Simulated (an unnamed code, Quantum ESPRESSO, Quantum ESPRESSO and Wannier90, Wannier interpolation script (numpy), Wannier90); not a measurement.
**Spin Hall response of HfN**

Aim: the intrinsic spin Hall conductivity of HfN and its change with filling.

Main program and level: Quantum ESPRESSO and Wannier90; PBE, plane waves, spinors with spin–orbit coupling; Wannier interpolation.

The database entry behind the starting cell differs from later determinations by our own check (about 0.3 % short), so it need not match the best structure at ambient conditions.

## Step 1: Set-up

Symmetry: Fm-3m, No. 225, cubic system. Conventional cell: a = 4.512 Å, b = 4.512 Å, c = 4.512 Å, α = 90.00°, β = 90.00°, γ = 90.00°. Hf has 6 N at 2.26 Å nearest. Nearest to N lie 6 Hf at 2.26 Å. Farther neighbours and most contacts between anions are not listed.

The cell is taken from the Crystallography Open Database. 

## Step 2: SCF on spinors

Without spin–orbit coupling the spin Hall conductivity of a non-magnetic crystal vanishes, so the run uses two-component states. It also sets the energy scale for the windows of the Wannier step.

scf.in reads:

```
&control
  calculation = 'scf', prefix = 'w', outdir = './tmp', pseudo_dir = './pseudo'
/
&system
  ibrav = 0, nat = 2, ntyp = 2
  ecutwfc = 71
  occupations = 'smearing', smearing = 'fd', degauss = 0.003675
  nbnd = 31
  noncolin = .true., lspinorb = .true.
/
&electrons
  conv_thr = 1e-09, mixing_beta = 0.4, mixing_mode = 'plain', electron_maxstep = 100
/
CELL_PARAMETERS angstrom
 0.00000000 2.25600000 2.25600000
 2.25600000 0.00000000 2.25600000
 2.25600000 2.25600000 0.00000000
ATOMIC_SPECIES
 Hf 1.0 Hf.upf
 N 1.0 N.upf
ATOMIC_POSITIONS crystal
 Hf 0.00000000 0.00000000 0.00000000
 N 0.50000000 0.50000000 0.50000000
K_POINTS automatic
 8 8 8 0 0 0
```

The run is started by

```sh
OMP_NUM_THREADS=1 mpirun -n 2 pw.x -nk 2 -in scf.in > scf.out
```

Output:

```text
[excerpt: banner, timings and solver notes left out]
Program PWSCF v.7.5 starts
     bravais-lattice index     =            0
     lattice parameter (alat)  =       6.0291  a.u.
     unit-cell volume          =     154.9687 (a.u.)^3
     number of atoms/cell      =            2
     number of atomic types    =            2
     number of electrons       =        17.00
     number of Kohn-Sham states=           31
     kinetic-energy cutoff     =      71.0000  Ry
     charge density cutoff     =     284.0000  Ry
     scf convergence threshold =      1.0E-09
     mixing beta               =       0.4000
     number of iterations used =            8  plain     mixing
     Exchange-correlation= PBE
                           (   1   4   3   4   0   0   0)
     Non magnetic calculation with spin-orbit
     celldm(1)=   6.029107  celldm(2)=   0.000000  celldm(3)=   0.000000
     celldm(4)=   0.000000  celldm(5)=   0.000000  celldm(6)=   0.000000
     crystal axes: (cart. coord. in units of alat)
               a(1) = (   0.000000   0.707107   0.707107 )
               a(2) = (   0.707107   0.000000   0.707107 )
               a(3) = (   0.707107   0.707107   0.000000 )
     reciprocal axes: (cart. coord. in units 2 pi/alat)
               b(1) = ( -0.707107  0.707107  0.707107 )
               b(2) = (  0.707107 -0.707107  0.707107 )
               b(3) = (  0.707107  0.707107 -0.707107 )
     PseudoPot. # 1 for Hf read from file:
     ./pseudo/Hf.upf
     Pseudo is Norm-conserving + core correction, Zval = 12.0
     Generated using ONCVPSP code by D. R. Hamann
     PseudoPot. # 2 for N  read from file:
     ./pseudo/N.upf
     Pseudo is Norm-conserving + core correction, Zval =  5.0
     Generated using ONCVPSP code by D. R. Hamann
     atomic species   valence    mass     pseudopotential
     Hf               12.00     1.00000     Hf( 1.00)
     N                 5.00     1.00000     N ( 1.00)
     48 Sym. Ops., with inversion, found
   Cartesian axes
     site n.     atom                  positions (alat units)
         1        Hf     tau(   1) = (   0.0000000   0.0000000   0.0000000  )
         2        N      tau(   2) = (   0.7071068   0.7071068   0.7071068  )
     number of k points=    29  Fermi-Dirac smearing, width (Ry)=  0.0037
                       cart. coord. in units 2pi/alat
        k(    1) = (   0.0000000   0.0000000   0.0000000), wk =   0.0019531
        k(    2) = (   0.0883883   0.0883883  -0.0883883), wk =   0.0156250
[... cut ...]
    17.3846  17.3846  22.8667  22.8667  23.3954  23.3954  23.9013  23.9013
    25.1643  25.1643  28.0821  28.0821  29.4481  29.4481  33.3448
          k =-0.0884-0.4419 0.6187 (  1574 PWs)   bands (ev):
   -43.6307 -43.6307 -18.1364 -18.1364 -10.7702 -10.7702 -10.4659 -10.4659
     3.0686   3.0686  12.2624  12.2624  13.1947  13.1947  13.6833  13.6833
    18.6814  18.6814  21.5930  21.5930  23.9236  23.9236  24.6976  24.6976
    25.6419  25.6419  28.5711  28.5711  29.8479  29.8479  32.4664
          k = 0.0000-0.3536 0.5303 (  1564 PWs)   bands (ev):
   -43.6337 -43.6337 -18.1277 -18.1277 -10.7734 -10.7734 -10.4319 -10.4319
     3.2715   3.2715  11.7102  11.7102  13.1114  13.1114  13.4707  13.4707
    20.1683  20.1683  20.5514  20.5514  23.3845  23.3845  24.2470  24.2470
    26.5631  26.5631  29.4385  29.4385  29.8605  29.8605  31.5702
          k =-0.7071 0.1768-0.0000 (  1580 PWs)   bands (ev):
   -43.6277 -43.6277 -18.1445 -18.1445 -10.7819 -10.7819 -10.4709 -10.4709
     2.6939   2.6939  13.1235  13.1235  13.8446  13.8446  13.9421  13.9421
    17.1968  17.1968  22.8282  22.8282  23.7702  23.7702  24.5022  24.5022
    25.3031  25.3031  27.4072  27.4072  29.0912  29.0912  33.6063
          k =-0.7071 0.3536 0.0000 (  1564 PWs)   bands (ev):
   -43.6276 -43.6276 -18.1453 -18.1453 -10.7241 -10.7241 -10.5554 -10.5554
     3.0305   3.0305  12.6506  12.6506  13.0362  13.0362  13.6361  13.6361
    19.9126  19.9126  20.0411  20.0411  24.1496  24.1496  24.7591  24.7591
    25.0949  25.0949  29.3498  29.3498  31.0192  31.0198  31.5931
     the Fermi energy is    18.8374 ev
!    total energy              =    -134.06530228 Ry
     estimated scf accuracy    <          1.8E-10 Ry
     smearing contrib. (-TS)   =      -0.00048465 Ry
     internal energy E=F+TS    =    -134.06481763 Ry
     The total energy is F=E-TS. E is the sum of the following terms:
     one-electron contribution =      -6.52181600 Ry
     hartree contribution      =      13.60691918 Ry
     xc contribution           =     -34.93804543 Ry
     ewald contribution        =    -106.21187538 Ry
     convergence has been achieved in  11 iterations
     XML data file, charge density, pseudopotentials, collected wavefunctions
     Called by init_run:
     Called by electrons:
     Called by c_bands:
     Called by *egterg:
     Called by h_psi:
                                        0.00s GPU  (     645 calls)
     General routines
     Parallel routines
=------------------------------------------------------------------------------=
   JOB DONE.
=------------------------------------------------------------------------------=
=------------------------------------------------------------------------------=
   JOB DONE.
=------------------------------------------------------------------------------=
```

The job ended after 26 s (2 MPI ranks of Arm Neoverse V2, shared host).

Numbers from this step:

```yaml
fermi_energy: 18.84 eV
```

The run, held to time reversal, converged; its Fermi energy lies at 18.84 eV on this program's zero.

## Step 3: States along a path

A path that lies mostly off the mesh serves as the test of the interpolation.

bands.in reads:

```
&control
  calculation = 'bands', prefix = 'w', outdir = './tmp', pseudo_dir = './pseudo', verbosity = 'low'
/
&system
  ibrav = 0, nat = 2, ntyp = 2
  ecutwfc = 71
  occupations = 'smearing', smearing = 'fd', degauss = 0.003675
  nbnd = 31
  noncolin = .true., lspinorb = .true.
/
&electrons
  conv_thr = 1e-09, mixing_beta = 0.4, mixing_mode = 'plain', electron_maxstep = 100, diago_full_acc = .true.
/
CELL_PARAMETERS angstrom
 0.00000000 2.25600000 2.25600000
 2.25600000 0.00000000 2.25600000
 2.25600000 2.25600000 0.00000000
ATOMIC_SPECIES
 Hf 1.0 Hf.upf
 N 1.0 N.upf
ATOMIC_POSITIONS crystal
 Hf 0.00000000 0.00000000 0.00000000
 N 0.50000000 0.50000000 0.50000000
K_POINTS crystal_b
6
 0.00000000 0.00000000 0.00000000 10
 0.50000000 0.00000000 0.50000000 10
 0.62500000 0.25000000 0.62500000 10
 0.37500000 0.37500000 0.75000000 10
 0.00000000 0.00000000 0.00000000 10
 0.50000000 0.50000000 0.50000000 10
```

The run is started by

```sh
OMP_NUM_THREADS=1 mpirun -n 2 pw.x -nk 2 -in bands.in > bands.out
```

Output:

```text
[excerpt: banner, timings and solver notes left out]
[banner, memory and clock lines left out]
     bravais-lattice index     =            0
     lattice parameter (alat)  =       6.0291  a.u.
     unit-cell volume          =     154.9687 (a.u.)^3
     number of atoms/cell      =            2
     number of atomic types    =            2
     number of electrons       =        17.00
     number of Kohn-Sham states=           31
     kinetic-energy cutoff     =      71.0000  Ry
     charge density cutoff     =     284.0000  Ry
     Exchange-correlation= PBE
[...]
21.6646  21.6646  22.3387  22.3387  22.5407  22.5407  23.5898  23.5898
    27.4543  27.4543  27.5560  27.5560  31.0324  31.0324  31.4330
          k = 0.3536 0.3536 0.3536 (  1538 PWs)   bands (ev):
   -43.6484 -43.6484 -18.0903 -18.0903 -10.8792 -10.8792 -10.1242 -10.1242
     4.0968   4.0968   9.9203   9.9203  12.5828  12.5828  12.6389  12.6389
    22.0672  22.0672  22.4871  22.4871  22.7184  22.7184  23.2245  23.2245
    27.7047  27.7047  27.8027  27.8027  31.0199  31.0199  31.0704
     XML data file, pseudopotentials, collected wavefunctions
                                        0.00s GPU  (    1150 calls)
                                        0.00s GPU  (    1150 calls)
```

The job ended after 29 s (2 MPI ranks; 58 s of CPU time).

## Step 4: States on the Wannier mesh

This interface needs every point of a uniform mesh, without symmetry, and many empty states for the outer window.

nscf.in reads:

```
&control
  calculation = 'nscf', prefix = 'w', outdir = './tmp', pseudo_dir = './pseudo', verbosity = 'low'
/
&system
  ibrav = 0, nat = 2, ntyp = 2
  ecutwfc = 71
  occupations = 'smearing', smearing = 'fd', degauss = 0.003675
  nbnd = 40
  noncolin = .true., lspinorb = .true.
  nosym = .true., noinv = .true.
/
&electrons
  conv_thr = 1e-09, mixing_beta = 0.4, mixing_mode = 'plain', electron_maxstep = 100, diago_full_acc = .true.
/
CELL_PARAMETERS angstrom
 0.00000000 2.25600000 2.25600000
 2.25600000 0.00000000 2.25600000
 2.25600000 2.25600000 0.00000000
ATOMIC_SPECIES
 Hf 1.0 Hf.upf
 N 1.0 N.upf
ATOMIC_POSITIONS crystal
 Hf 0.00000000 0.00000000 0.00000000
 N 0.50000000 0.50000000 0.50000000
K_POINTS crystal
125
 0.0000000000 0.0000000000 0.0000000000 0.00800000
 0.0000000000 0.0000000000 0.2000000000 0.00800000
 0.0000000000 0.0000000000 0.4000000000 0.00800000
 ... (the rest of the uniform mesh)
```

The run is started by

```sh
OMP_NUM_THREADS=1 mpirun -n 2 pw.x -nk 2 -in nscf.in > nscf.out
```

Output:

```text
[excerpt: banner, timings and solver notes left out]
[banner, memory and clock lines left out]
     bravais-lattice index     =            0
     lattice parameter (alat)  =       6.0291  a.u.
     unit-cell volume          =     154.9687 (a.u.)^3
     number of atoms/cell      =            2
     number of atomic types    =            2
     number of electrons       =        17.00
     number of Kohn-Sham states=           40
     kinetic-energy cutoff     =      71.0000  Ry
     charge density cutoff     =     284.0000  Ry
[...]
Dense  grid:    12387 G-vectors     FFT dimensions: (  36,  36,  36)
     The potential is recalculated from file :
     ./tmp/w.save/charge-density
     Starting wfcs are   28 randomized atomic wfcs +   12 random wfcs
     Band Structure Calculation
     End of band structure calculation
     Number of k-points >= 100: set verbosity='high' to print the bands.
     the Fermi energy is    18.9312 ev
     (compare with:    18.8374 eV, computed in scf)
     XML data file, pseudopotentials, collected wavefunctions
                                        0.00s GPU  (    3000 calls)
                                        0.00s GPU  (    3000 calls)
```

Run time: 1.7 min. Hardware: 2 MPI ranks; 3.4 min of CPU time.

## Step 5: Overlaps, projections and spin matrices

Overlaps between neighbouring points give spreads and the position operator; the spin matrices serve the spin current.

pw2wan.in reads:

```
&inputpp
  outdir = './tmp', prefix = 'w', seedname = 'w'
  write_mmn = .true., write_amn = .true., write_spn = .true., spn_formatted = .true.
/
```

The run is started by

```sh
OMP_NUM_THREADS=1 mpirun -n 2 pw2wannier90.x -in pw2wan.in > pw2wannier90.out
```

Output:

```text
[excerpt: banner, timings and solver notes left out]
[banner, memory and clock lines left out]
     Reading nscf_save data
     ./tmp/w.save/
     IMPORTANT: XC functional enforced from input :
     Exchange-correlation= PBE
                           (   1   4   3   4   0   0   0)
     Any further DFT definition will be discarded
     Please, verify this is what you really want
     Reading collected, re-writing distributed wavefunctions
      Spin CASE ( non-collinear )
  Wannier mode is: standalone
  -----------------
  *** Reading nnkp
  -----------------
[...]
0.000000    0.000000    0.000000  2  1  1    1.000000
[... cut ...]
  *** Compute  A projections
  Number of local k points =      125
  AMN calculated
  ---------------
  *** Compute  M
  ---------------
  Number of local k points =      125
  MMN calculated
  ------------------
  *** Compute  Spin
  ------------------
  Number of local k points =      125
  SPIN calculated
  *** Orbital terms are not computed
  *** SHC terms are not computed
  ----------------
  *** Write bands
  ----------------
  *** Plot info is not printed
  *** Parity info is not printed
  ------------
  *** Stop pp
  ------------
     Internal routines:
     Internal routines:
```

Elapsed: 26 s, on 2 MPI ranks.

## Step 6: Wannier90

The subspace is chosen for smoothness across the zone with the frozen states kept; with no localisation steps the functions are the projections of the trial orbitals on that subspace.

w.win reads:

```
num_wann = 20
num_bands = 32
exclude_bands = 1-8
dis_win_max = 42.12
dis_froz_max = 20.78
dis_num_iter = 100
dis_conv_tol = 1e-7
dis_mix_ratio = 0.8
num_iter = 0
conv_tol = 1e-6
conv_window = 4
num_print_cycles = 50
guiding_centres = true
spinors = true
spn_formatted = true
write_u_matrices = true
begin projections
f=0.000000,0.000000,0.000000:s;d
f=0.500000,0.500000,0.500000:s;p
end projections
begin unit_cell_cart
ang
 0.00000000 2.25600000 2.25600000
 2.25600000 0.00000000 2.25600000
 2.25600000 2.25600000 0.00000000
end unit_cell_cart
begin atoms_frac
Hf 0.00000000 0.00000000 0.00000000
N 0.50000000 0.50000000 0.50000000
end atoms_frac
mp_grid = 5 5 5
begin kpoints
 0.0000000000 0.0000000000 0.0000000000
 0.0000000000 0.0000000000 0.2000000000
 0.0000000000 0.0000000000 0.4000000000
 ... (the rest of the uniform mesh)
end kpoints
```

The run is started by

```sh
OMP_NUM_THREADS=1 mpirun -n 2 wannier90.x w > wannier90.out
```

Output:

```text
[excerpt: banners, tables of k-points and intermediate centres left out]
                                    SYSTEM
                                    ------
                              Lattice Vectors (Ang)
                    a_1     0.000000   2.256000   2.256000
                    a_2     2.256000   0.000000   2.256000
                    a_3     2.256000   2.256000   0.000000
                   Unit Cell Volume:      22.96399  (Ang^3)
                        Reciprocal-Space Vectors (Ang^-1)
                    b_1    -1.392550   1.392550   1.392550
                    b_2     1.392550  -1.392550   1.392550
                    b_3     1.392550   1.392550  -1.392550
 *----------------------------------------------------------------------------*
 |   Site       Fractional Coordinate          Cartesian Coordinate (Ang)     |
 +----------------------------------------------------------------------------+
 | hf   1   0.00000   0.00000   0.00000   |    0.00000   0.00000   0.00000    |
 | n    1   0.50000   0.50000   0.50000   |    2.25600   2.25600   2.25600    |
 *----------------------------------------------------------------------------*
                                ------------
                                K-POINT GRID
                                ------------
             Grid size =  5 x  5 x  5      Total points =  125
 *---------------------------------- MAIN ------------------------------------*
 |  Number of Wannier Functions               :                20             |
 |  Number of Objective Wannier Functions     :                20             |
 |  Number of input Bloch states              :                32             |
[... cut ...]
[... further iterations ...]
             <<<      Delta < 1.000E-07  over  3 iterations     >>>
             <<< Disentanglement convergence criteria satisfied >>>
        Final Omega_I    22.01929946 (Ang^2)
 +----------------------------------------------------------------------------+
 Writing checkpoint file w.chk... done
 *------------------------------- WANNIERISE ---------------------------------*
[... further iterations ...]
 | Iter  Delta Spread     RMS Gradient      Spread (Ang^2)  |<-- CONV
 +--------------------------------------------------------------------+<-- CONV
 Initial State
      0     0.256E+02     0.0000000000       25.5776761495  <-- CONV
 Final State
  WF centre and spread    1  (  0.000000,  0.000000,  0.000000 )     2.46460446
  WF centre and spread    2  ( -0.000000, -0.000000,  0.000000 )     2.46460446
  WF centre and spread    3  (  0.000000, -0.000000,  0.000000 )     1.11732480
  WF centre and spread    4  ( -0.000000, -0.000000,  0.000000 )     1.11732480
  WF centre and spread    5  (  0.000000, -0.000000,  0.000000 )     1.60598595
  WF centre and spread    6  ( -0.000000, -0.000000,  0.000000 )     1.60598595
  WF centre and spread    7  ( -0.000000,  0.000000,  0.000000 )     1.60598595
  WF centre and spread    8  (  0.000000,  0.000000,  0.000000 )     1.60598595
  WF centre and spread    9  (  0.000000,  0.000000,  0.000000 )     1.11732511
  WF centre and spread   10  ( -0.000000, -0.000000,  0.000000 )     1.11732511
  WF centre and spread   11  (  0.000000, -0.000000, -0.000000 )     1.60598359
  WF centre and spread   12  ( -0.000000, -0.000000, -0.000000 )     1.60598360
  WF centre and spread   13  (  2.256000,  2.256000,  2.256000 )     0.76647456
  WF centre and spread   14  (  2.256000,  2.256000,  2.256000 )     0.76647456
  WF centre and spread   15  (  2.256000,  2.256000,  2.256000 )     0.83505031
  WF centre and spread   16  (  2.256000,  2.256000,  2.256000 )     0.83505031
  WF centre and spread   17  (  2.256000,  2.256000,  2.256000 )     0.83505167
  WF centre and spread   18  (  2.256000,  2.256000,  2.256000 )     0.83505166
  WF centre and spread   19  (  2.256000,  2.256000,  2.256000 )     0.83505166
  WF centre and spread   20  (  2.256000,  2.256000,  2.256000 )     0.83505167
  Sum of centres and spreads ( 18.048000, 18.048000, 18.048000 )    25.57767615
         Spreads (Ang^2)       Omega I      =    22.019299456
        ================       Omega D      =     0.000427693
                               Omega OD     =     3.557949001
    Final Spread (Ang^2)       Omega Total  =    25.577676150
 Writing checkpoint file w.chk... done
 *---------------------------------------------------------------------------*
 |                               PLOTTING                                    |
 *---------------------------------------------------------------------------*
 All done: wannier90 exiting
```

This step gave:

- gauge-invariant spread: 22.02 Å²
- diagonal spread: 4.28e-4 Å²
- off-diagonal spread: 3.558 Å²
- total spread: 25.58 Å²

[end of part 1 of 2]

[Logs and program files are shortened in this print: banners, set-up blocks, solver, clock and traceback lines can be left out without a mark of their own.]

[Logs are printed without paths, hosts, clocks, repeated set-up lines and the standing remarks that a program may print on its own settings, such as how far it seeks lower states.]

[Hosts, paths, dates, database ids (printed as entryN), source tags and the programs' standing remarks are cut or masked in the printed files.]

[Where a cell is said to come from a database of computed structures, the database is the Materials Project.]

[Lattice constants of own cells that a recipe calls measured were typed without a cited source.]
